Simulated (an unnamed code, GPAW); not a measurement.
**Optical response of a layer of TiO2 (model structure)**

A sheet has no bulk dielectric constant, so the results for TiO2 (model structure) are given per area. The cell was made here by substitution or stacking, whether or not such a phase is known. The cell is first relaxed with the unnamed code.

Method: DFT, RPBE, plane-wave PAW (GPAW data sets), scalar-relativistic, RPA, optical limit, in GPAW 26.7.0.

Most raw output is cut from this account.

**1. Starting point**

The cell holds 3 atoms: 1 Ti and 2 O. Its edges and angles: a = 3.460 Å, b = 3.460 Å, c = 28.145 Å, α = 90.0°, β = 90.0°, γ = 60.0°. All Sn replaced by Ti in a single layer of SnO2. Vacuum lies along c. The height across the vacuum is the one that the program set for its solve, not the one typed.

**2. Relaxation**

The structure was built or cut out here, so it is relaxed before any spectrum is computed.

This step: DFT, RPBE, plane-wave PAW, default files, scalar-relativistic, relaxation (unnamed code).

input.yaml reads:

```yaml
crystal:
  lattice:
    - [3.4597437834, -5.8e-09, 0.0]
    - [1.7298718967, 2.9962260041, 0.0]
    - [0.0, 0.0, 18.03074667]
  atoms:
    - { symbol: Ti, position: [0.3333333333, 0.3333333333, 0.5] }
    - { symbol: O, position: [0.0, 0.0, 0.43975917] }
    - { symbol: O, position: [0.6666666667, 0.6666666667, 0.56024083] }
  periodic: [true, true, false]
kpoints:
  mp_grid: { grid: [7, 7, 1] }
scf:
  occupations: { method: fermi_dirac, width: 0.05 }
hamiltonian:
  xc: rpbe
output:
  forces: true
  stress: true
relax:
  f_tol: 0.02
  max_steps: 50
  cell: {}
```

Command:

```bash
> dft run input.yaml --threads 1 --pin off --max-ram 4096MiB --backend cpu --events-out ev --progress --plain --runs-dir out
```

Elapsed: 22 s, on 1 thread of Arm Neoverse V1, shared host; peak memory 0.43 GiB.

With the open boundary the program solves in a cell lengthened to 28.1 Å along the normal; volumes below are of that cell.

The steps of the relaxation:

| step | energy less that of the first step (eV) | largest force component (eV/Å) | volume (Å³) |
| --- | --- | --- | --- |
| 1 | 0.0000 | 2.8132 | 291.75 |
| 2 | -1.2920 | 0.7787 | 277.79 |
| 3 | -2.0330 | 0.7528 | 251.08 |
| 4 | -2.4158 | 0.2757 | 225.46 |
| 5 | -2.4287 | 0.0970 | 220.68 |
| 6 | -2.4291 | 0.0004 | 221.61 |
| 7* | -2.4191 | 0.0001 | 221.61 |
| 8 | -2.4196 | 0.0004 | 221.08 |
| 9* | -2.4192 | 0.0003 | 221.08 |

Relaxation steps marked * repeat the geometry before them on a plane-wave basis chosen anew for their cell, so energy and pressure can jump there.

Forces are held to the 12 operations that the run works with; a distortion that breaks them can't arise in this run.

| cell as run | before | after | change |
| --- | --- | --- | --- |
| a (Å) | 3.460 | 3.012 | -13.0 % |
| b (Å) | 3.460 | 3.012 | -13.0 % |

The atoms that moved most (Å, along periodic axes as changes of fractional coordinates times the final cell, across vacuum about the mean position):

| atom | dx | dy | dz | length |
| --- | --- | --- | --- | --- |
| O2 | 0.000 | 0.000 | 0.117 | 0.117 |
| O3 | 0.000 | 0.000 | -0.117 | 0.117 |

Final coordinates:

```
Ti O
1.0
     3.01168    0.00000    0.00000
     1.50584    2.60819    0.00000
     0.00000    0.00000   28.14475
Ti O
1 2
Direct
  0.33333 0.33333 0.32032
  0.00000 0.00000 0.28587
  0.66667 0.66667 0.35477
```

The relaxation ends with a largest force component of 3.4e-4 eV/Å.

**3. Ground state**

First the ground state: is it a metal or has it a gap?

This step: DFT, RPBE, plane-wave PAW (GPAW data sets), scalar-relativistic, ground state (GPAW 26.7.0).

The cell differs from the one that the last finished run ended in (c 28.145 → 18.031 Å).

gs.py reads:

```python
from ase import Atoms
from ase.dft.bandgap import bandgap
from gpaw import GPAW, PW, FermiDirac

atoms = Atoms(['Ti', 'O', 'O'],
              cell=[[3.011681122668, -0.000000005012, 0.000000000000],
                    [1.505840565674, 2.608192357822, 0.000000000000],
                    [0.000000000000, 0.000000000000, 18.030746670000]],
              scaled_positions=[[0.333333333333, 0.333333333333, 0.500000000000],
                                [1.000000000000, 0.000000000000, 0.446223923000],
                                [0.666666666667, 0.666666666667, 0.553776077000]],
              pbc=[True, True, False])
atoms.calc = GPAW(mode=PW(450), xc='RPBE', kpts={'size': (9, 9, 1), 'gamma': True},
                  occupations=FermiDirac(0.05), maxiter=150, txt='gs.txt')
print('energy (eV)', atoms.get_potential_energy())
print('Fermi level (eV)', atoms.calc.get_fermi_level())
print('valence electrons', atoms.calc.get_number_of_electrons())
print('gap (eV)', bandgap(atoms.calc, output=None)[0])
print('direct gap (eV)', bandgap(atoms.calc, direct=True, output=None)[0])
atoms.calc.write('gs.gpw')
```

Command:

```bash
> OMP_NUM_THREADS=1 python gs.py
```

Numbers from this step:

```
energy                 : -22.85 eV
Fermi energy           : -4.162 eV
gap on the k-mesh      : 2.729 eV
direct gap on the mesh : 2.867 eV
electrons              : 24
```

There is a gap, 2.73 eV on this mesh (points off the mesh can give less), so no carriers' term is needed.

**4. Bands for the response**

At the fixed density, many empty bands are solved on the mesh of the response, since the spectrum sums over them.

This step: DFT, RPBE, plane-wave PAW (GPAW data sets), scalar-relativistic, bands at fixed density (GPAW 26.7.0).

nscf.py reads:

```python
from ase.dft.bandgap import bandgap
from gpaw import GPAW, FermiDirac

calc = GPAW('gs.gpw').fixed_density(kpts={'size': (24, 24, 1), 'gamma': True}, nbands=48, convergence={'bands': 42},
                                    occupations=FermiDirac(0.001), txt='nscf.txt')
print('gap (eV)', bandgap(calc, output=None)[0])
print('direct gap (eV)', bandgap(calc, direct=True, output=None)[0])
print('top band over the Fermi level (eV)', min(calc.get_eigenvalues(kpt=k)[41] for k in range(len(calc.get_ibz_k_points()))) - calc.get_fermi_level())
calc.write('full.gpw', mode='all')
```

Command:

```bash
> OMP_NUM_THREADS=1 python nscf.py
```

This step gave:

* gap on the k-mesh: 2.687 eV

**5. Dielectric function, RPA**

Local fields let the induced charge screen the field inside the cell, which as a rule lowers ε, most along directions where the density is uneven.

This step: DFT, RPBE, plane-wave PAW (GPAW data sets), scalar-relativistic, RPA, optical limit (GPAW 26.7.0).

df.py reads:

```python
from gpaw.response.df import DielectricFunction

df = DielectricFunction('full.gpw', frequencies={'type': 'nonlinear', 'domega0': 0.03, 'omega2': 8},
                        ecut=80,
                        eta=0.1,
                        nbands=42,
                        truncation='2D',
                        txt='df.txt')
for direction in ['x', 'z']:
    df.get_polarizability(xc='RPA', direction=direction, filename=f'df_{direction}.csv')
```

Command:

```bash
> OMP_NUM_THREADS=1 python df.py
```

Numbers from this step:

```
static polarisability along x : 1.970 Å
strongest absorbance peak     : 6.976 eV
peak absorbance               : 14.27 %
```

Some rows of df_x.csv (energy; Re and Im without local fields; Re and Im with them):

```text
0.000000, 2.021459, -0.000000, 1.969531, -0.000000
0.555532, 2.046965, 0.009385, 1.994006, 0.009001
1.143969, 2.136971, 0.022101, 2.080208, 0.021133
1.768324, 2.338959, 0.045902, 2.272672, 0.043567
2.431988, 2.839561, 0.130141, 2.743450, 0.121091
3.138794, 3.479894, 1.698495, 3.375674, 1.527122
3.893091, 2.412226, 1.815193, 2.408367, 1.738883
4.699832, 1.154357, 2.249528, 1.179658, 2.357034
5.564682, 1.253050, 1.931153, 1.060549, 2.078565
6.494155, 0.525237, 3.255889, 0.310737, 3.245504
7.495775, -1.181214, 2.148034, -1.149427, 2.047114
8.578281, -1.239361, 1.007959, -1.267165, 1.010159
9.751884, -1.097885, 0.487421, -1.102665, 0.498617
11.028587, -0.466148, 0.175997, -0.479369, 0.180807
12.422601, -0.153954, 0.205666, -0.176583, 0.207745
13.950874, 0.002988, 0.313563, -0.032507, 0.307595
15.633783, -0.025773, 0.440392, -0.063536, 0.413985
17.496047, -0.036995, 0.485037, -0.055230, 0.425368
19.567954, -0.155388, 0.452484, -0.177407, 0.364725
```

The absorbance of the free sheet, E ∥ x has structure finer than the step of the table below, so its rows give means over 0.5 eV, whole bins alone (the curve runs from 0 to 19.9 eV). Peaks (eV: height): 4.33: 9.18, 6.99: 14.3, 7.79: 11.3, 9.48: 5.85, 17.83: 5.12.

Values under the direct gap are tails of Lorentzian lines. Table of absorbance of the free sheet, E ∥ x by photon energy; means over each step:

| photon energy (eV) | absorbance of the free sheet, E ∥ x (%) |
| --- | --- |
| 0.5 | 0.00281 |
| 1.0 | 0.0117 |
| 1.5 | 0.0314 |
| 2.0 | 0.0779 |
| 2.5 | 0.269 |
| 3.0 | 2.15 |
| 3.5 | 4.27 |
| 4.0 | 5.13 |
| 4.5 | 7.91 |
| 5.0 | 6.71 |
| 5.5 | 7.29 |
| 6.0 | 10.7 |
| 6.5 | 12.0 |
| 7.0 | 13.1 |
| 7.5 | 9.68 |
| 8.0 | 7.53 |
| 8.5 | 5.02 |
| 9.0 | 3.84 |
| 9.5 | 4.58 |
| 10.0 | 2.23 |
| 10.5 | 1.42 |
| 11.0 | 1.17 |
| 11.5 | 1.13 |
| 12.0 | 1.41 |
| 12.5 | 1.78 |
| 13.0 | 1.93 |
| 13.5 | 2.20 |
| 14.0 | 2.55 |
| 14.5 | 2.91 |
| 15.0 | 3.54 |
| 15.5 | 3.75 |
| 16.0 | 3.62 |
| 16.5 | 3.66 |
| 17.0 | 4.19 |
| 17.5 | 4.47 |
| 18.0 | 4.84 |
| 18.5 | 4.69 |
| 19.0 | 4.48 |
| 19.5 | 4.43 |

The Im polarisability per area has structure finer than the step of the table below, so its rows give means over 0.5 eV, whole bins alone (the curve runs from 0 to 19.9 eV). Peaks (eV: height): E ∥ x 3.64: 2.29, 4.33: 3.67, 5.37: 2.55, 6.99: 3.77, 7.79: 2.58; E ∥ z 11.79: 0.338, 15.05: 0.238, 17.94: 0.168, 19.81: 0.201.

Values under the direct gap are tails of Lorentzian lines. Im polarisability per area against photon energy; means over each step:

| photon energy (eV) | E ∥ x (Å) | E ∥ z (Å) |
| --- | --- | --- |
| 0.5 | 0.00811 | 7.3e-5 |
| 1.0 | 0.0179 | 1.5e-4 |
| 1.5 | 0.0323 | 2.3e-4 |
| 2.0 | 0.0603 | 3.2e-4 |
| 2.5 | 0.165 | 4.4e-4 |
| 3.0 | 1.14 | 7.5e-4 |
| 3.5 | 2.00 | 0.00146 |
| 4.0 | 2.12 | 0.00218 |
| 4.5 | 3.02 | 0.00385 |
| 5.0 | 2.27 | 0.00528 |
| 5.5 | 2.26 | 0.00812 |
| 6.0 | 3.15 | 0.00830 |
| 6.5 | 3.32 | 0.0122 |
| 7.0 | 3.42 | 0.0108 |
| 7.5 | 2.25 | 0.0189 |
| 8.0 | 1.63 | 0.0605 |
| 8.5 | 0.979 | 0.0452 |
| 9.0 | 0.699 | 0.0532 |
| 9.5 | 0.798 | 0.0434 |
| 10.0 | 0.360 | 0.0360 |
| 10.5 | 0.216 | 0.0589 |
| 11.0 | 0.170 | 0.0999 |
| 11.5 | 0.157 | 0.222 |
| 12.0 | 0.187 | 0.314 |
| 12.5 | 0.227 | 0.191 |
| 13.0 | 0.237 | 0.149 |
| 13.5 | 0.262 | 0.158 |
| 14.0 | 0.293 | 0.183 |
| 14.5 | 0.325 | 0.176 |
| 15.0 | 0.384 | 0.221 |
| 15.5 | 0.395 | 0.194 |
| 16.0 | 0.369 | 0.132 |
| 16.5 | 0.362 | 0.133 |
| 17.0 | 0.404 | 0.127 |
| 17.5 | 0.420 | 0.137 |
| 18.0 | 0.444 | 0.153 |
| 18.5 | 0.418 | 0.132 |
| 19.0 | 0.388 | 0.147 |
| 19.5 | 0.374 | 0.180 |

Re polarisability per area against photon energy:

| photon energy (eV) | E ∥ x (Å) | E ∥ z (Å) |
| --- | --- | --- |
| 0.0 | 1.97 | 0.210 |
| 0.5 | 1.99 | 0.210 |
| 1.0 | 2.05 | 0.211 |
| 1.5 | 2.17 | 0.212 |
| 2.0 | 2.39 | 0.213 |
| 2.5 | 2.83 | 0.215 |
| 3.0 | 3.46 | 0.217 |
| 3.5 | 2.94 | 0.221 |
| 4.0 | 2.78 | 0.224 |
| 4.5 | 1.09 | 0.228 |
| 5.0 | 1.09 | 0.231 |
| 5.5 | 1.02 | 0.238 |
| 6.0 | 0.938 | 0.241 |
| 6.5 | 0.311 | 0.248 |
| 7.0 | -0.909 | 0.252 |
| 7.5 | -1.14 | 0.283 |
| 8.0 | -1.96 | 0.262 |
| 8.5 | -1.23 | 0.262 |
| 9.0 | -0.999 | 0.277 |
| 9.5 | -1.03 | 0.262 |
| 10.0 | -0.917 | 0.296 |
| 10.5 | -0.675 | 0.331 |
| 11.0 | -0.485 | 0.381 |
| 11.5 | -0.340 | 0.388 |
| 12.0 | -0.190 | 0.252 |
| 12.5 | -0.155 | 0.162 |
| 13.0 | -0.120 | 0.196 |
| 13.5 | -0.0818 | 0.232 |
| 14.0 | -0.0430 | 0.216 |
| 14.5 | 0.00439 | 0.205 |
| 15.0 | 0.0246 | 0.200 |
| 15.5 | -0.0371 | 0.113 |
| 16.0 | -0.0899 | 0.138 |
| 16.5 | -0.0299 | 0.164 |
| 17.0 | -0.0600 | 0.167 |
| 17.5 | -0.0551 | 0.190 |
| 18.0 | -0.115 | 0.166 |
| 18.5 | -0.147 | 0.193 |
| 19.0 | -0.144 | 0.206 |
| 19.5 | -0.176 | 0.208 |

**6. What came out**

| Item | Value |
| --- | --- |
| static polarisability along x | 1.97 Å |
| strongest absorbance peak | 6.98 eV |
| peak absorbance | 14.3 % |

**Reading.** At this level (RPBE, RPA) the TiO2 sheet has a static in-plane polarisability of 1.97 Å and absorbs 0.1 % of green light at normal incidence. In the base run the highest peak of the absorbance is 14.3 % of normally incident light, at 6.98 eV (E ∥ x, up to 20 eV). On the mesh the gap is 2.69 eV and the least direct gap 2.87 eV, so on this mesh the band edges lie at different points. Excitons and phonon-assisted transitions are missing; RPBE gaps are as a rule too small, which pulls the onset down and the polarisability up. The sum runs over mesh points, so small or evenly spaced maxima can still be ripples of the mesh. GPAW gives the polarisability directly, with the Coulomb interaction cut off across the sheet. In this version of GPAW the matrix elements of the optical limit are incomplete, which can lower ε − 1 by up to a tenth where first-row anions or d states rule, and shift it by more in d metals.

[Machine, clock and banner lines and Python warnings are left out of the logs.]

[Logs are printed without paths, hosts, clocks, repeated set-up lines and the standing remarks that a program may print on its own settings, such as how far it seeks lower states.]

[Hosts, paths, dates, database ids (printed as entryN), source tags and the programs' standing remarks are cut or masked in the printed files.]
